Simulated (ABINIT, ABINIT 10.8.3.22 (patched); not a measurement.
# Ca2H6Os (Fm-3m): changed settings of a GW run in ABINIT

A base run on Ca2H6Os (Fm-3m), then changed inputs.

Program: ABINIT 10.8.3.22 (patched build). Level of theory: LDA and many-body steps on it, plane waves. Results are calculated unless marked as measured.

## 1. Set-up

Symmetry: Fm-3m, No. 225, cubic system. The conventional cell has a = 7.230 Å, b = 7.230 Å, c = 7.230 Å, α = 90.00°, β = 90.00°, γ = 90.00°. Nearest to Ca lie 12 H at 2.56 Å. H has 1 Os at 1.71 Å and 4 H at 2.42 Å and 4 Ca at 2.56 Å nearest. Os has 6 H at 1.71 Å nearest. Farther neighbours are not listed.

The cell and positions are those that the Materials Project relaxed with its own functionals (PBE, PBE+U or r2SCAN), kept fixed. Spin-orbit coupling is left out unless a step names it.

## 2. Screening, 2×2×2 mesh, 52 bands, screening to 87.1 eV

This step: ABINIT 10.8.3.22 (patched build); RPA screening on LDA, plane waves, norm-conserving pseudopotentials.

The RPA dielectric matrix is built and inverted for each q.

Contents of run.abi:

```
acell 3*1.0 Angstrom
rprim 
  0.000000000000 3.614821300000 3.614821300000
  3.614821300000 0.000000000000 3.614821300000
  3.614821300000 3.614821300000 0.000000000000
ntypat 3
znucl 20 1 76
natom 9
typat 1 1 2 2 2 2 2 2 3
xred 
  0.250000000000 0.250000000000 0.250000000000
  0.750000000000 0.750000000000 0.750000000000
  0.762819760000 0.237180240000 0.237180240000
  0.237180240000 0.762819760000 0.762819760000
  0.237180240000 0.762819760000 0.237180240000
  0.762819760000 0.237180240000 0.762819760000
  0.237180240000 0.237180240000 0.762819760000
  0.762819760000 0.762819760000 0.237180240000
  0.000000000000 0.000000000000 0.000000000000
pp_dirpath "pseudos"
pseudos "Ca.upf, H.upf, Os.upf"
ecut 33
ngkpt 2 2 2
nshiftk 1
shiftk 0 0 0
kptopt 1
chksymbreak 0
istwfk *1
occopt 1
irdwfk 1
optdriver 3
nband 52
ecuteps 3.2
inclvkb 2
awtr 1
symchi 1
indata_prefix "in"
outdata_prefix "out"
tmpdata_prefix "tmp"
```

Started as:

```
> abinit run.abi > log
```

Log:

```text
.Version 10.8.3.22 of ABINIT. v10.8.2 released Aug 2026.

 Symmetries : space group Fm -3 m (#225); Bravais cF (face-center cubic)
[... echo of the input left out ...]
== DATASET  1 ==================================================================
-   mpi_nproc: 1, omp_nthreads: -1 (-1 if OMP is not activated)

--- !DatasetInfo
iteration_state: {dtset: 1, }
dimensions: {natom: 9, nkpt: 3, mband: 52, nsppol: 1, nspinor: 1, nspden: 1, mpw: 5817, }
cutoff_energies: {ecut:  33.0, pawecutdg:  -1.0, }
electrons: {nelect:   4.20000000E+01, charge:   0.00000000E+00, occopt:   1.00000000E+00, tsmear:   1.00000000E-02, }

 SCREENING: Calculation of the susceptibility and dielectric matrices

 Based on a program developped by R.W. Godby, V. Olevano, G. Onida, and L. Reining.
 Incorporated in ABINIT by V. Olevano, G.-M. Rignanese, and M. Torrent.
.Using double precision arithmetic ; gwpc =  8

[... cell and pseudopotentials left out ...]
--------------------------------------------------------------------------------

 ==== K-mesh for the wavefunctions ====
 Number of points in the irreducible wedge :     3
[... list of points left out ...]
 Together with 48 symmetry operations and time-reversal symmetry
 yields     8 points in the full Brillouin Zone.

 ==== Q-mesh for the screening function ====
 Number of points in the irreducible wedge :     3
[... list of points left out ...]
 Together with 48 symmetry operations and time-reversal symmetry
 yields     8 points in the full Brillouin Zone.

 setmesh: FFT mesh size selected  =    36x   36x   36
          total number of points  =        46656

 vcoul_init : cutoff-mode = AUXILIARY_FUNCTION
 q-points for optical limit:   1
     1)      0.000010    0.000020    0.000030

- screening: taking advantage of time-reversal symmetry
- Maximum band index for partially occupied states nbvw = 21
- Remaining bands to be divided among processors   nbcw = 31
- Number of bands treated by each node ~31

 Number of electrons calculated from density =   42.0000; Expected =   42.0000
 average of density, n =  0.065881
 r_s =    1.5360
 omega_plasma =   24.7592 [eV]

 calculating chi0 at frequencies [eV] :
  1    0.000000E+00    0.000000E+00
  2    0.000000E+00    2.475921E+01

--------------------------------------------------------------------------------
  q-point number  1        q = ( 0.000000, 0.000000, 0.000000) [r.l.u.]
--------------------------------------------------------------------------------
[... chi0 elements left out ...]
 For q-point:  0.000010 0.000020 0.000030
  dielectric constant =   4.8704
  dielectric constant without local fields =   5.8443

  Average fulfillment of the sum rule on Im[epsilon] for q-point    1 :     37.16  [%]
[... wings left out ...]
  q-point number  2        q = ( 0.500000, 0.000000, 0.000000) [r.l.u.]
--------------------------------------------------------------------------------
[... chi0 elements left out ...]
  Average fulfillment of the sum rule on Im[epsilon] for q-point    2 :     49.00  [%]

 [... 1 further q-points ...]
```

It took 15 s on 1 MPI rank of Intel Xeon Platinum 8375C at 2.90GHz (Ice Lake), shared host; peak memory 0.34 GiB.

Numbers from this step:

```yaml
eps_infinity_with_local_fields_on_this_mesh_along_the_program_s_q_direction: 4.870
the_same_without_local_fields: 5.844
plasma_frequency: 24.76 eV
plane_waves_in_the_screening_matrix: 169
```

Local fields lower ε∞ by 17 %. On a Γ-centred mesh this coarse the value itself is usually too large, while a short band sum pulls it down.

## 3. Base

The self-energy is evaluated for the states that the input lists, and the levels follow from it, in one-shot runs by the linearised quasiparticle equation.

This step: G0W0 on LDA, plane waves, norm-conserving pseudopotentials.

Edit run.abi of step 2 so:

```diff
@@ -30,8 +30,17 @@
 irdwfk 1
-optdriver 3
+optdriver 4
 nband 52
+gwcalctyp 0
+ecutsigx 33
+symsigma 1
+nkptgw 2
+kptgw 
+  0.5000000000 0.5000000000 0.0000000000
+  0.0000000000 0.0000000000 0.0000000000
+bdgw 
+  20 23
+  19 23
 ecuteps 3.2
-inclvkb 2
-awtr 1
-symchi 1
+irdscr 1
+ppmodel 1
 indata_prefix "in"
```

Started as:

```
> abinit run.abi > log
```

Log:

```text
.Version 10.8.3.22 of ABINIT. v10.8.2 released Aug 2026.

 Symmetries : space group Fm -3 m (#225); Bravais cF (face-center cubic)
[... echo of the input left out ...]
== DATASET  1 ==================================================================
-   mpi_nproc: 1, omp_nthreads: -1 (-1 if OMP is not activated)

--- !DatasetInfo
iteration_state: {dtset: 1, }
dimensions: {natom: 9, nkpt: 3, mband: 52, nsppol: 1, nspinor: 1, nspden: 1, mpw: 5817, }
cutoff_energies: {ecut:  33.0, pawecutdg:  -1.0, }
electrons: {nelect:   4.20000000E+01, charge:   0.00000000E+00, occopt:   1.00000000E+00, tsmear:   1.00000000E-02, }

 SIGMA: Calculation of the GW corrections

 Based on a program developped by R.W. Godby, V. Olevano, G. Onida, and L. Reining.
 Incorporated in ABINIT by V. Olevano, G.-M. Rignanese, and M. Torrent.
.Using double precision arithmetic ; gwpc =  8

[... cell and pseudopotentials left out ...]
--------------------------------------------------------------------------------

 ==== K-mesh for the wavefunctions ====
 Number of points in the irreducible wedge :     3
[... list of points left out ...]
 Together with 48 symmetry operations and time-reversal symmetry
 yields     8 points in the full Brillouin Zone.

 ==== Q-mesh for screening function ====
 Number of points in the irreducible wedge :     3
[... list of points left out ...]
 Together with 48 symmetry operations and time-reversal symmetry
 yields     8 points in the full Brillouin Zone.

 vcoul_init : cutoff-mode = AUXILIARY_FUNCTION
 q-points for optical limit:   1
     1)      0.000010    0.000020    0.000030
 setmesh: FFT mesh size selected  =    50x   50x   50
          total number of points  =       125000

 Number of electrons calculated from density =   42.0000; Expected =   42.0000
 average of density, n =  0.065881
 r_s =    1.5360
 omega_plasma =   24.7592 [eV]

 === KS Band Gaps ===
  >>>> For spin  1
   Minimum direct gap =   2.5454 [eV], located at k-point      :   0.5000  0.5000  0.0000
   Fundamental gap    =   2.5454 [eV], Top of valence bands at :   0.5000  0.5000  0.0000
                                       Bottom of conduction at :   0.5000  0.5000  0.0000
 SIGMA fundamental parameters:
 PLASMON POLE MODEL  1
 number of plane-waves for SigmaX                 5817
 number of plane-waves for SigmaC and W            169
 number of plane-waves for wavefunctions          5817
 number of bands                                    52
 number of independent spin polarizations            1
 number of spinorial components                      1
 number of k-points in IBZ                           3
 number of q-points in IBZ                           3
 number of symmetry operations                      48
 number of k-points in BZ                            8
 number of q-points in BZ                            8
 number of frequencies for dSigma/dE                 9
 frequency step for dSigma/dE [eV]                0.25
 number of omega for Sigma on real axis              0
 max omega for Sigma on real axis  [eV]           0.00
 zcut for avoiding poles [eV]                     0.10

 EPSILON^-1 parameters (SCR file):
 dimension of the eps^-1 matrix on file            169
 dimension of the eps^-1 matrix used               169
 number of plane-waves for wavefunctions          5817
 number of bands                                    52
 number of q-points in IBZ                           3
 number of frequencies                               2
 number of real frequencies                          1
 number of imag frequencies                          1

 matrix elements of self-energy operator (all in [eV])

 Perturbative Calculation

--- !SelfEnergy_ee
iteration_state: {dtset: 1, }
kpoint     : [   0.500,    0.500,    0.000, ]
spin       : 1
KS_gap     :    2.545
QP_gap     :    3.763
Delta_QP_KS:    1.218
data: !SigmaeeData |
     Band     E0 <VxcDFT>   SigX SigC(E0)      Z dSigC/dE  Sig(E)    E-E0       E
       20   4.441 -17.121 -19.622   3.548   0.796  -0.256 -16.287   0.834   5.276
       21   4.441 -17.121 -19.622   3.548   0.796  -0.256 -16.287   0.834   5.276
       22   6.987 -13.894  -8.692  -2.732   0.831  -0.203 -11.842   2.052   9.039
       23   7.917 -12.516  -6.181  -3.368   0.833  -0.200 -10.044   2.472  10.389

--- !SelfEnergy_ee
iteration_state: {dtset: 1, }
kpoint     : [   0.000,    0.000,    0.000, ]
spin       : 1
KS_gap     :    4.452
QP_gap     :    6.464
Delta_QP_KS:    2.012
data: !SigmaeeData |
     Band     E0 <VxcDFT>   SigX SigC(E0)      Z dSigC/dE  Sig(E)    E-E0       E
       19   4.279 -16.731 -19.393   3.556   0.796  -0.257 -16.019   0.711   4.990
       20   4.279 -16.731 -19.393   3.556   0.796  -0.257 -16.019   0.711   4.990
       21   4.279 -16.731 -19.393   3.556   0.796  -0.257 -16.019   0.712   4.991
       22   8.731 -14.866  -8.070  -3.484   0.822  -0.217 -12.143   2.723  11.454
       23   8.731 -14.866  -8.070  -3.484   0.822  -0.217 -12.143   2.723  11.454

== END DATASET(S) ==============================================================
================================================================================

 -outvars: echo values of variables after computation  --------
           etotal      0.0000000000E+00
            nband          52
             nkpt           3
          spgroup         225
 [... the other variables as echoed above ...]

 Calculation completed.
```

It took 6.7 s on 1 MPI rank; peak memory 0.27 GiB.

Numbers from this step:

- G0W0 gap on the points computed: 3.763 eV
- starting gap on the mesh: 2.545 eV
- k of the valence top: 0.5, 0.5, 0
- k of the conduction bottom: 0.5, 0.5, 0
- Z at the valence top: 0.796
- Z at the conduction bottom: 0.831
- least direct G0W0 gap on the computed points: 3.763 eV

The gap on the mesh goes from 2.55 eV to 3.76 eV, a correction of +1.22 eV.

## 4. Scissors in G

Edit run.abi of step 3 so:

```diff
@@ -45,2 +45,3 @@
 ppmodel 1
+mbpt_sciss 0.5 eV
 indata_prefix "in"
```

Started as:

```
> abinit run.abi > log
```

Log:

```text
.Version 10.8.3.22 of ABINIT. v10.8.2 released Aug 2026.

 Symmetries : space group Fm -3 m (#225); Bravais cF (face-center cubic)
[... echo of the input left out ...]
== DATASET  1 ==================================================================
-   mpi_nproc: 1, omp_nthreads: -1 (-1 if OMP is not activated)

--- !DatasetInfo
iteration_state: {dtset: 1, }
dimensions: {natom: 9, nkpt: 3, mband: 52, nsppol: 1, nspinor: 1, nspden: 1, mpw: 5817, }
cutoff_energies: {ecut:  33.0, pawecutdg:  -1.0, }
electrons: {nelect:   4.20000000E+01, charge:   0.00000000E+00, occopt:   1.00000000E+00, tsmear:   1.00000000E-02, }

 SIGMA: Calculation of the GW corrections

 Based on a program developped by R.W. Godby, V. Olevano, G. Onida, and L. Reining.
 Incorporated in ABINIT by V. Olevano, G.-M. Rignanese, and M. Torrent.
.Using double precision arithmetic ; gwpc =  8

[... cell and pseudopotentials left out ...]
--------------------------------------------------------------------------------

 ==== K-mesh for the wavefunctions ====
 Number of points in the irreducible wedge :     3
[... list of points left out ...]
 Together with 48 symmetry operations and time-reversal symmetry
 yields     8 points in the full Brillouin Zone.

 ==== Q-mesh for screening function ====
 Number of points in the irreducible wedge :     3
[... list of points left out ...]
 Together with 48 symmetry operations and time-reversal symmetry
 yields     8 points in the full Brillouin Zone.

 vcoul_init : cutoff-mode = AUXILIARY_FUNCTION
 q-points for optical limit:   1
     1)      0.000010    0.000020    0.000030
 setmesh: FFT mesh size selected  =    50x   50x   50
          total number of points  =       125000

 Number of electrons calculated from density =   42.0000; Expected =   42.0000
[...]
max omega for Sigma on real axis  [eV]           0.00
 zcut for avoiding poles [eV]                     0.10
 scissor energy [eV]                              0.50

 EPSILON^-1 parameters (SCR file):
 dimension of the eps^-1 matrix on file            169
 dimension of the eps^-1 matrix used               169
 number of plane-waves for wavefunctions          5817
 number of bands                                    52
 number of q-points in IBZ                           3
 number of frequencies                               2
 number of real frequencies                          1
 number of imag frequencies                          1

 matrix elements of self-energy operator (all in [eV])

 Perturbative Calculation

--- !SelfEnergy_ee
iteration_state: {dtset: 1, }
kpoint     : [   0.500,    0.500,    0.000, ]
spin       : 1
KS_gap     :    2.545
QP_gap     :    3.821
Delta_QP_KS:    1.275
data: !SigmaeeData |
     Band     E0 <VxcDFT>   SigX SigC(E0)      Z dSigC/dE  Sig(E)    E-E0       E
       20   4.441 -17.121 -19.622   3.566   0.797  -0.255 -16.272   0.849   5.291
       21   4.441 -17.121 -19.622   3.566   0.797  -0.255 -16.272   0.849   5.291
       22   6.987 -13.894  -8.692  -2.749   0.832  -0.202 -11.770   2.124   9.111
[...]
--- !SelfEnergy_ee
iteration_state: {dtset: 1, }
kpoint     : [   0.000,    0.000,    0.000, ]
spin       : 1
KS_gap     :    4.452
QP_gap     :    6.531
Delta_QP_KS:    2.079
data: !SigmaeeData |
     Band     E0 <VxcDFT>   SigX SigC(E0)      Z dSigC/dE  Sig(E)    E-E0       E
[...]
22   8.731 -14.866  -8.070  -3.494   0.822  -0.216 -12.061   2.805  11.536
       23   8.731 -14.866  -8.070  -3.494   0.822  -0.216 -12.061   2.805  11.536

== END DATASET(S) ==============================================================
================================================================================

 -outvars: echo values of variables after computation  --------
           etotal      0.0000000000E+00
            nband          52
             nkpt           3
          spgroup         225
 [... the other variables as echoed above ...]

 Calculation completed.
```

Elapsed: 6.8 s, on 1 MPI rank; peak memory 0.27 GiB.

Numbers from this step:

| Item | Value |
| --- | --- |
| G0W0 gap on the points computed | 3.820 eV |
| starting gap on the mesh | 2.545 eV |
| k of the valence top | 0.5, 0.5, 0 |
| k of the conduction bottom | 0.5, 0.5, 0 |
| Z at the valence top | 0.797 |
| Z at the conduction bottom | 0.832 |
| least direct G0W0 gap on the computed points | 3.820 eV |

## 5. Exchange cutoff

Edit run.abi of step 4 so:

```diff
@@ -33,3 +33,3 @@
 gwcalctyp 0
-ecutsigx 33
+ecutsigx 5
 symsigma 1
@@ -45,3 +45,2 @@
 ppmodel 1
-mbpt_sciss 0.5 eV
 indata_prefix "in"
```

Started as:

```
> abinit run.abi > log
```

Log:

```text
.Version 10.8.3.22 of ABINIT. v10.8.2 released Aug 2026.

 Symmetries : space group Fm -3 m (#225); Bravais cF (face-center cubic)
[... echo of the input left out ...]
== DATASET  1 ==================================================================
-   mpi_nproc: 1, omp_nthreads: -1 (-1 if OMP is not activated)

--- !DatasetInfo
iteration_state: {dtset: 1, }
dimensions: {natom: 9, nkpt: 3, mband: 52, nsppol: 1, nspinor: 1, nspden: 1, mpw: 5817, }
cutoff_energies: {ecut:  33.0, pawecutdg:  -1.0, }
electrons: {nelect:   4.20000000E+01, charge:   0.00000000E+00, occopt:   1.00000000E+00, tsmear:   1.00000000E-02, }

 SIGMA: Calculation of the GW corrections

 Based on a program developped by R.W. Godby, V. Olevano, G. Onida, and L. Reining.
 Incorporated in ABINIT by V. Olevano, G.-M. Rignanese, and M. Torrent.
.Using double precision arithmetic ; gwpc =  8

[... cell and pseudopotentials left out ...]
--------------------------------------------------------------------------------

 ==== K-mesh for the wavefunctions ====
 Number of points in the irreducible wedge :     3
[... list of points left out ...]
 Together with 48 symmetry operations and time-reversal symmetry
 yields     8 points in the full Brillouin Zone.

 ==== Q-mesh for screening function ====
 Number of points in the irreducible wedge :     3
[... list of points left out ...]
 Together with 48 symmetry operations and time-reversal symmetry
 yields     8 points in the full Brillouin Zone.

 vcoul_init : cutoff-mode = AUXILIARY_FUNCTION
 q-points for optical limit:   1
     1)      0.000010    0.000020    0.000030
 setmesh: FFT mesh size selected  =    36x   36x   36
          total number of points  =        46656

 Number of electrons calculated from density =   42.0000; Expected =   42.0000
[...]
number of omega for Sigma on real axis              0
 max omega for Sigma on real axis  [eV]           0.00
 zcut for avoiding poles [eV]                     0.10

 EPSILON^-1 parameters (SCR file):
 dimension of the eps^-1 matrix on file            169
 dimension of the eps^-1 matrix used               169
 number of plane-waves for wavefunctions          5817
 number of bands                                    52
 number of q-points in IBZ                           3
 number of frequencies                               2
 number of real frequencies                          1
 number of imag frequencies                          1

 matrix elements of self-energy operator (all in [eV])

 Perturbative Calculation

--- !SelfEnergy_ee
iteration_state: {dtset: 1, }
kpoint     : [   0.500,    0.500,    0.000, ]
spin       : 1
KS_gap     :    2.545
QP_gap     :    3.533
Delta_QP_KS:    0.988
data: !SigmaeeData |
     Band     E0 <VxcDFT>   SigX SigC(E0)      Z dSigC/dE  Sig(E)    E-E0       E
       20   4.441 -17.121 -18.210   3.548   0.796  -0.256 -15.163   1.958   6.400
       21   4.441 -17.121 -18.210   3.548   0.796  -0.256 -15.163   1.958   6.400
       22   6.987 -13.894  -7.617  -2.732   0.831  -0.203 -10.949   2.946   9.932
[...]
--- !SelfEnergy_ee
iteration_state: {dtset: 1, }
kpoint     : [   0.000,    0.000,    0.000, ]
spin       : 1
KS_gap     :    4.452
QP_gap     :    6.324
Delta_QP_KS:    1.872
data: !SigmaeeData |
     Band     E0 <VxcDFT>   SigX SigC(E0)      Z dSigC/dE  Sig(E)    E-E0       E
[...]
22   8.731 -14.866  -6.927  -3.484   0.822  -0.217 -11.204   3.662  12.393
       23   8.731 -14.866  -6.927  -3.484   0.822  -0.217 -11.204   3.662  12.393

== END DATASET(S) ==============================================================
================================================================================

 -outvars: echo values of variables after computation  --------
           etotal      0.0000000000E+00
            nband          52
             nkpt           3
          spgroup         225
 [... the other variables as echoed above ...]

 Calculation completed.
```

Elapsed: 5.5 s, on 1 MPI rank; peak memory 0.24 GiB.

This step gave:

- G0W0 gap on the points computed: 3.532 eV
- starting gap on the mesh: 2.545 eV
- k of the valence top: 0.5, 0.5, 0
- k of the conduction bottom: 0.5, 0.5, 0
- Z at the valence top: 0.796
- Z at the conduction bottom: 0.831
- least direct G0W0 gap on the computed points: 3.532 eV

(Part 1 of 3 ends here.)

[Paths, hosts, dates, memory and timing lines, banners, echoed tables and standing remarks are left out of the program output.]

[Logs are printed without paths, hosts, clocks, repeated set-up lines and the standing remarks that a program may print on its own settings, such as how far it seeks lower states.]

[Runs of the session that timed out or met a known fault of the program may be left out.]

[Hosts, paths, dates, database ids (printed as entryN), source tags and the programs' standing remarks are cut or masked in the printed files.]

[G0W0 gaps are taken among the corrected bands and points alone; a level outside them can change the order at an edge.]

[Where the unnamed code stands beside ABINIT at settings called matched, ABINIT's density can come from a denser mesh and the files from another edition; pairs whose starting gaps differed by over 0.03 eV were left out, so agreement reads better than it is.]
